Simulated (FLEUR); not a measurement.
# Collinear magnetic orders of Li2CuO2 with FLEUR, part 2 of 4

Wanted: the moments of Li2CuO2 and the energy of each order that was tried.

FLEUR MaX-R8.1; PBE with U = 6 eV on Cu d; all-electron FLAPW, Dirac cores, scalar-relativistic bands.

So far, largest spin moment in the muffin-tin sphere (μB): step 2 (order 1, typed as ferro +) 0.702.

### 3. Start 2: antiferro q=(1/2,1/2,1/2) +-

Another pattern of signs weighs the neighbour shells otherwise.

The cell is doubled to 10 atoms to hold this order. The mesh is halved along the doubled vector, so that both cells sample the same points. The k list default-1 (kpts.xml, not shown) is a Γ-centred 5×10×10 mesh.

Input file inp.xml:

```
<?xml version="1.0" encoding="UTF-8" standalone="no"?>
<fleurInput fleurInputVersion="0.39">
   <comment>
      Li2CuO2
   </comment>
   <calculationSetup>
      <cutoffs Kmax="4.4" Gmax="13.2" GmaxXC="13.2" numbands="0"/>
      <scfLoop itmax="120" minDistance="0.0001" maxIterBroyd="15" imix="Anderson" alpha="0.05" precondParam="0.0" spinf="2.0" sdNocoIR="T"/>
      <coreElectrons ctail="T" frcor="F" kcrel="0" coretail_lmax="0"/>
      <xcFunctional name="pbe" relativisticCorrections="F"/>
      <magnetism jspins="2"/>
      <soc l_soc="F" theta="0.0" phi="0.0" spav="F"/>
      <expertModes spex="0" secvar="F"/>
      <geometryOptimization l_f="F" forcealpha="1.0" forcemix="BFGS" epsdisp="0.00001" epsforce="0.00001"/>
      <ldaU l_linMix="F" mixParam="0.05" spinf="1.0"/>
   </calculationSetup>
   <cell>
      <bzIntegration valenceElectrons="50.0" mode="hist" fermiSmearingEnergy="0.00183747">
         <kPointListSelection listName="default-1"/>
         <xi:include xmlns:xi="http://www.w3.org/2001/XInclude" href="kpts.xml"> </xi:include>
      </bzIntegration>
      <xi:include xmlns:xi="http://www.w3.org/2001/XInclude" href="sym.xml"> </xi:include>
      <bulkLattice scale="1.0">
         <bravaisMatrix>
            <row-1>   -5.4050324561034113     6.9059474305669610    17.7207177608240372</row-1>
            <row-2>    0.0000000000000000     0.0000000000000000    17.7207177608240372</row-2>
            <row-3>    0.0000000000000000     6.9059474305669610     0.0000000000000000</row-3>
         </bravaisMatrix>
      </bulkLattice>
   </cell>
   <atomSpecies>
      <species name="Lithium (Li)" element="Li" atomicNumber="3">
         <mtSphere radius="1.79" gridPoints="593" logIncrement="0.016"/>
         <atomicCutoffs lmax="6" lnonsphr="4"/>
         <electronConfig flipSpins="F">
            <coreConfig>(1s1/2)</coreConfig>
            <valenceConfig>(2s1/2)</valenceConfig>
            <stateOccupation state="(2s1/2)" spinUp="0.500000" spinDown="0.500000"/>
         </electronConfig>
         <energyParameters s="2" p="2" d="3" f="4"/>
      </species>
      <species name="Copper (Cu1.000" element="Cu" atomicNumber="29">
         <mtSphere radius="1.81" gridPoints="599" logIncrement="0.02"/>
         <atomicCutoffs lmax="8" lnonsphr="6"/>
         <electronConfig flipSpins="F">
            <coreConfig>(1s1/2) (2s1/2) (2p1/2) (2p3/2) (3s1/2) (3p1/2) (3p3/2)</coreConfig>
            <valenceConfig>(4s1/2) (3d3/2) (3d5/2)</valenceConfig>
            <stateOccupation state="(4s1/2)" spinUp="1.0" spinDown="0.0"/>
         </electronConfig>
         <energyParameters s="4" p="4" d="3" f="4"/>
         <ldaU l="2" U="6.0" J="0.0" l_amf="F"/>
      </species>
      <species name="Copper (Cu-1.000" element="Cu" atomicNumber="29">
         <mtSphere radius="1.81" gridPoints="599" logIncrement="0.02"/>
         <atomicCutoffs lmax="8" lnonsphr="6"/>
         <electronConfig flipSpins="F">
            <coreConfig>(1s1/2) (2s1/2) (2p1/2) (2p3/2) (3s1/2) (3p1/2) (3p3/2)</coreConfig>
            <valenceConfig>(4s1/2) (3d3/2) (3d5/2)</valenceConfig>
            <stateOccupation state="(4s1/2)" spinUp="0.0" spinDown="1.0"/>
         </electronConfig>
         <energyParameters s="4" p="4" d="3" f="4"/>
         <ldaU l="2" U="6.0" J="0.0" l_amf="F"/>
      </species>
      <species name="Oxygen (O)" element="O" atomicNumber="8">
         <mtSphere radius="1.79" gridPoints="593" logIncrement="0.018"/>
         <atomicCutoffs lmax="6" lnonsphr="4"/>
         <electronConfig flipSpins="F">
            <coreConfig>(1s1/2)</coreConfig>
            <valenceConfig>(2s1/2) (2p1/2) (2p3/2)</valenceConfig>
            <stateOccupation state="(2p1/2)" spinUp="0.666667" spinDown="0.666667"/>
            <stateOccupation state="(2p3/2)" spinUp="1.333333" spinDown="1.333333"/>
         </electronConfig>
         <energyParameters s="2" p="2" d="3" f="4"/>
      </species>
   </atomSpecies>
   <atomGroups>
      <atomGroup species="Lithium (Li)">
         <relPos label="                   1">.0000000000 .2869000000 1.000/2.000</relPos>
         <relPos label="                   4">.0000000000 -.2869000000 1.000/2.000</relPos>
         <force calculate="T" relaxXYZ="TTT"/>
      </atomGroup>
      <atomGroup species="Lithium (Li)">
         <relPos label="                   2">1.000/2.000 .2869000000 1.000/2.000</relPos>
         <relPos label="                   3">1.000/2.000 -.2869000000 1.000/2.000</relPos>
         <force calculate="T" relaxXYZ="TTT"/>
      </atomGroup>
      <atomGroup species="Copper (Cu1.000">
         <relPos label="                   5">.0000000000 .0000000000 1.000/2.000</relPos>
         <force calculate="T" relaxXYZ="TTT"/>
      </atomGroup>
      <atomGroup species="Copper (Cu-1.000">
         <relPos label="                   6">1.000/2.000 .0000000000 1.000/2.000</relPos>
         <force calculate="T" relaxXYZ="TTT"/>
      </atomGroup>
      <atomGroup species="Oxygen (O)">
         <relPos label="                   7">.0000000000 .3577000000 .0000000000</relPos>
         <relPos label="                   9">.0000000000 -.3577000000 .0000000000</relPos>
         <force calculate="T" relaxXYZ="TTT"/>
      </atomGroup>
      <atomGroup species="Oxygen (O)">
         <relPos label="                   8">1.000/2.000 .3577000000 .0000000000</relPos>
         <relPos label="                  10">1.000/2.000 -.3577000000 .0000000000</relPos>
         <force calculate="T" relaxXYZ="TTT"/>
      </atomGroup>
   </atomGroups>
   <output dos="F" band="F" slice="F">
      <bandDOS minEnergy="-.5*Htr" maxEnergy="0.5*Htr" sigma="0.015" storeEVData="T"/>
      <plotting iplot="0" polar="F">
         <plot TwoD="T" vec1="  1.0  0.0  0.0" vec2="  0.0  1.0  0.0" vec3="  0.0  0.0  1.0" zero="  0.0  0.0  0.0" file="plot"/>
      </plotting>
      <moessbauerParams electricFieldGradient="F" isomerShift="F" coreHyperfine="F" valenceHyperfine="F"/>
   </output>
</fleurInput>
```

Input file crystal.txt:

```
Li2CuO2
&input film=F cartesian=F /
-2.86022000000  3.65447000000  9.37740000000
0.00000000000  0.00000000000  9.37740000000
0.00000000000  3.65447000000  0.00000000000
1.8897261246
1.0 1.0 1.0

10
3 0.00000000000  0.28690000000  0.50000000000
3 0.50000000000  0.28690000000  0.50000000000
3 0.50000000000  0.71310000000  0.50000000000
3 0.00000000000  0.71310000000  0.50000000000
29 0.00000000000  0.00000000000  0.50000000000 : 1.000
29 0.50000000000  0.00000000000  0.50000000000 : -1.000
8 0.00000000000  0.35770000000  0.00000000000
8 0.50000000000  0.35770000000  0.00000000000
8 0.00000000000  0.64230000000  0.00000000000
8 0.50000000000  0.64230000000  0.00000000000

&kpt div1=5 div2=10 div3=10 gamma=T /
```

On the command line:

```
> OMP_NUM_THREADS=1 inpgen -f crystal.txt > inpgen.log  # inp.xml is then edited as shown
> OMP_NUM_THREADS=1 mpirun -n 4 fleur_MPI > fleur.log
```

Output:

```text
[banner, memory and clock lines left out]
Welcome to FLEUR        (www.flapw.de)
      MaX-Release 8.1          (www.max-centre.eu)

 ========== k-point set info ==========
 Selected k-point list: default-1
 k-point list type: mesh
 5 x 10 x 10
 Number of k points: 252

 ------------Calculation Setup---------------------------
 Number of PE/node        :            4
 Number of OMP-threads    :            1
 k-points in parallel     :            4
 pe's per k-point         :            1
 No of k-point loops      :           63
 Eigenvalue solver        :       lapack
 Number of basis functions:          968
 Approximate size of matrices (H+S) per k-point:         0.014 GB
 no density matrix found ... skipping LDA+U
Nuclear radius smaller than smallest radial mesh point for atom type 1 -- skipping its core isomer shift
Nuclear radius smaller than smallest radial mesh point for atom type 2 -- skipping its core isomer shift
 Reset of history
 Iteration:     1   Distance:      45.99732823 me/bohr^3
Nuclear radius smaller than smallest radial mesh point for atom type 1 -- skipping its core isomer shift
Nuclear radius smaller than smallest radial mesh point for atom type 2 -- skipping its core isomer shift
 Iteration:     2   Distance:      29.79894207 me/bohr^3
Nuclear radius smaller than smallest radial mesh point for atom type 1 -- skipping its core isomer shift
Nuclear radius smaller than smallest radial mesh point for atom type 2 -- skipping its core isomer shift
 Iteration:     3   Distance:      26.10899911 me/bohr^3
Nuclear radius smaller than smallest radial mesh point for atom type 1 -- skipping its core isomer shift
Nuclear radius smaller than smallest radial mesh point for atom type 2 -- skipping its core isomer shift
 Iteration:     4   Distance:      16.70387577 me/bohr^3
Nuclear radius smaller than smallest radial mesh point for atom type 1 -- skipping its core isomer shift
Nuclear radius smaller than smallest radial mesh point for atom type 2 -- skipping its core isomer shift
 Iteration:     5   Distance:      17.96915332 me/bohr^3
Nuclear radius smaller than smallest radial mesh point for atom type 1 -- skipping its core isomer shift
Nuclear radius smaller than smallest radial mesh point for atom type 2 -- skipping its core isomer shift
 Iteration:     6   Distance:       8.39204051 me/bohr^3
Nuclear radius smaller than smallest radial mesh point for atom type 1 -- skipping its core isomer shift
Nuclear radius smaller than smallest radial mesh point for atom type 2 -- skipping its core isomer shift
 Iteration:     7   Distance:       8.00382821 me/bohr^3
Nuclear radius smaller than smallest radial mesh point for atom type 1 -- skipping its core isomer shift
Nuclear radius smaller than smallest radial mesh point for atom type 2 -- skipping its core isomer shift
 Iteration:     8   Distance:       1.90402494 me/bohr^3
Nuclear radius smaller than smallest radial mesh point for atom type 1 -- skipping its core isomer shift
Nuclear radius smaller than smallest radial mesh point for atom type 2 -- skipping its core isomer shift
 Iteration:     9   Distance:       1.67442063 me/bohr^3
Nuclear radius smaller than smallest radial mesh point for atom type 1 -- skipping its core isomer shift
Nuclear radius smaller than smallest radial mesh point for atom type 2 -- skipping its core isomer shift
 Iteration:    10   Distance:       1.11880625 me/bohr^3
Nuclear radius smaller than smallest radial mesh point for atom type 1 -- skipping its core isomer shift
Nuclear radius smaller than smallest radial mesh point for atom type 2 -- skipping its core isomer shift
 Iteration:    11   Distance:       0.78896226 me/bohr^3
Nuclear radius smaller than smallest radial mesh point for atom type 1 -- skipping its core isomer shift
Nuclear radius smaller than smallest radial mesh point for atom type 2 -- skipping its core isomer shift
 Iteration:    12   Distance:       0.17899847 me/bohr^3
Nuclear radius smaller than smallest radial mesh point for atom type 1 -- skipping its core isomer shift
Nuclear radius smaller than smallest radial mesh point for atom type 2 -- skipping its core isomer shift
 Iteration:    13   Distance:       0.03054668 me/bohr^3
Nuclear radius smaller than smallest radial mesh point for atom type 1 -- skipping its core isomer shift
Nuclear radius smaller than smallest radial mesh point for atom type 2 -- skipping its core isomer shift
 Iteration:    14   Distance:       0.03141618 me/bohr^3
Nuclear radius smaller than smallest radial mesh point for atom type 1 -- skipping its core isomer shift
Nuclear radius smaller than smallest radial mesh point for atom type 2 -- skipping its core isomer shift
 Iteration:    15   Distance:       0.00378001 me/bohr^3
[... lines left out ...]
 Iteration:    16   Distance:       0.00590359 me/bohr^3
[... lines left out ...]
 Iteration:    17   Distance:       0.00546579 me/bohr^3
[... lines left out ...]
 Iteration:    18   Distance:       0.00309885 me/bohr^3
[... lines left out ...]
 Iteration:    19   Distance:       0.00116843 me/bohr^3
Nuclear radius smaller than smallest radial mesh point for atom type 1 -- skipping its core isomer shift
Nuclear radius smaller than smallest radial mesh point for atom type 2 -- skipping its core isomer shift
 Iteration:    20   Distance:       0.00058931 me/bohr^3
Nuclear radius smaller than smallest radial mesh point for atom type 1 -- skipping its core isomer shift
Nuclear radius smaller than smallest radial mesh point for atom type 2 -- skipping its core isomer shift
 Iteration:    21   Distance:       0.00014799 me/bohr^3
Nuclear radius smaller than smallest radial mesh point for atom type 1 -- skipping its core isomer shift
Nuclear radius smaller than smallest radial mesh point for atom type 2 -- skipping its core isomer shift
 Iteration:    22   Distance:       0.00010452 me/bohr^3
Nuclear radius smaller than smallest radial mesh point for atom type 1 -- skipping its core isomer shift
Nuclear radius smaller than smallest radial mesh point for atom type 2 -- skipping its core isomer shift
 Iteration:    23   Distance:       0.00002463 me/bohr^3

 ********************************************************************
 Run finished successfully
 Stop message:
   all done
 ********************************************************************

--- out.xml (last complete iteration) ---
<iteration numberForCurrentRun="   23" overallNumber="   23">
         [... left out ...]
         <bandgap value="2.2219540584" units="eV"/>
         <sumValenceSingleParticleEnergies value="-3.6662899968" units="Htr"/>
         <FermiEnergy value="0.1320525172" units="Htr"/>
         <valenceDensity>
            <mtCharges spin="1">
               <mtCharge atomType="1" total="0.1373502" s="0.0369513" p="0.0800398" d="0.0162494" f="0.0032699"/>
               <mtCharge atomType="2" total="0.1315195" s="0.0354341" p="0.0761058" d="0.0159208" f="0.0032270"/>
               <mtCharge atomType="3" total="4.7871980" s="0.0873735" p="0.0690872" d="4.6239127" f="0.0056697"/>
               <mtCharge atomType="4" total="4.0885776" s="0.0895452" p="0.0701336" d="3.9224343" f="0.0054540"/>
               <mtCharge atomType="5" total="2.7953981" s="0.8461858" p="1.9399618" d="0.0066440" f="0.0018754"/>
               <mtCharge atomType="6" total="2.9321985" s="0.8550485" p="2.0658169" d="0.0082389" f="0.0022218"/>
            </mtCharges>
            <mtCharges spin="2">
               <mtCharge atomType="1" total="0.1315195" s="0.0354341" p="0.0761058" d="0.0159208" f="0.0032270"/>
               <mtCharge atomType="2" total="0.1373502" s="0.0369513" p="0.0800398" d="0.0162494" f="0.0032699"/>
               <mtCharge atomType="3" total="4.0885776" s="0.0895452" p="0.0701336" d="3.9224343" f="0.0054540"/>
               <mtCharge atomType="4" total="4.7871980" s="0.0873735" p="0.0690872" d="4.6239127" f="0.0056697"/>
               <mtCharge atomType="5" total="2.9321985" s="0.8550485" p="2.0658169" d="0.0082389" f="0.0022218"/>
               <mtCharge atomType="6" total="2.7953981" s="0.8461858" p="1.9399618" d="0.0066440" f="0.0018754"/>
            </mtCharges>
            <spinDependentCharge spin="1" total="25.0000000" interstitial="4.1312919" mtSpheres="20.8687081"/>
            <spinDependentCharge spin="2" total="25.0000000" interstitial="4.1312919" mtSpheres="20.8687081"/>
            <totalCharge value="50.0000000000"/>
         </valenceDensity>
         [... left out ...]
         <magneticMomentsInMTSpheres units="muBohr">
            <globalMagMoment atomType="1" vec="0.00000   0.00000   0.00581"/>
            <localMagMoment atomType="1" vec="0.00000   0.00000   0.00581"/>
            <globalMagMoment atomType="2" vec="0.00000   0.00000  -0.00581"/>
            <localMagMoment atomType="2" vec="0.00000   0.00000  -0.00581"/>
            <globalMagMoment atomType="3" vec="0.00000   0.00000   0.69931"/>
            <localMagMoment atomType="3" vec="0.00000   0.00000   0.69931"/>
            <globalMagMoment atomType="4" vec="0.00000   0.00000  -0.69931"/>
            <localMagMoment atomType="4" vec="0.00000   0.00000  -0.69931"/>
            <globalMagMoment atomType="5" vec="0.00000   0.00000  -0.13677"/>
            <localMagMoment atomType="5" vec="0.00000   0.00000  -0.13677"/>
            <globalMagMoment atomType="6" vec="0.00000   0.00000   0.13677"/>
            <localMagMoment atomType="6" vec="0.00000   0.00000   0.13677"/>
         </magneticMomentsInMTSpheres>
         [... left out ...]
         <totalEnergy value="    -3641.1682314394" units="Htr">
            <sumOfEigenvalues value="    -2064.2156674671">
               <coreElectrons value="-2060.5493774703"/>
               <valenceElectrons value="-3.6662899968"/>
            </sumOfEigenvalues>
            <densityCoulombPotentialIntegral value="-5531.2442924013"/>
            <densityEffectivePotentialIntegral value="-5760.9639699527"/>
            <chargeDenXCDenIntegral value="-177.2310946041"/>
            <FockExchangeEnergyValence value="0.0000000000"/>
            <FockExchangeEnergyCore value="0.0000000000"/>
         [... left out ...]
            <dftUCorrection value="-1.6917282680"/>
            <tkbTimesEntropy value="0.0000000000"/>
            <freeEnergy value="-3641.1682314394"/>
            <extrapolationTo0K value="-3641.1682314394"/>
         </totalEnergy>
         [... left out ...]
         <ldaUDensityMatrixConvergence>
            <distance spin="1" distance="0.000001"/>
            <distance spin="2" distance="0.000001"/>
         </ldaUDensityMatrixConvergence>
         <densityConvergence units="me/bohr^3">
            <chargeDensity spin="1" distance="0.0000153277"/>
            <chargeDensity spin="2" distance="0.0000153277"/>
            <overallChargeDensity distance="0.0000182453"/>
            <spinDensity distance="0.0000246345"/>
         </densityConvergence>
      </iteration>
```

The job ended after 27 min (4 MPI ranks of Arm Neoverse V1, shared host; peak memory 0.8 GiB; 1.8 h of CPU time).

Spin moment in the muffin-tin sphere by atom:

| atom | spin moment in the muffin-tin sphere (μB) |
| --- | --- |
| Li1 | 0.006 |
| Li2 | -0.006 |
| Li3 | -0.006 |
| Li4 | 0.006 |
| Cu5 | 0.699 |
| Cu6 | -0.699 |
| O7 | -0.137 |
| O8 | 0.137 |
| O9 | -0.137 |
| O10 | 0.137 |

This step gave:

```yaml
free_energy: -99081.2351 eV
program_s_band_gap_on_this_mesh_in_a_metal_only_a_level_spacing: 2.222 eV
magnetization: 0 μB
final_state: antiferromagnetic
```

It lies 2.36 meV a seeded atom under the first start, and its largest moment is 0.699 μB against 0.702 μB.

[end of part 2 of 4]

[Logs and program files are shortened in this print: banners, set-up blocks, solver, clock and traceback lines can be left out without a mark of their own.]

[Logs are printed without paths, hosts, clocks, repeated set-up lines and the standing remarks that a program may print on its own settings, such as how far it seeks lower states.]

[Hosts, paths, dates, database ids (printed as entryN), source tags and the programs' standing remarks are cut or masked in the printed files.]

[Where a cell is said to come from a database of computed structures, the database is the Materials Project.]
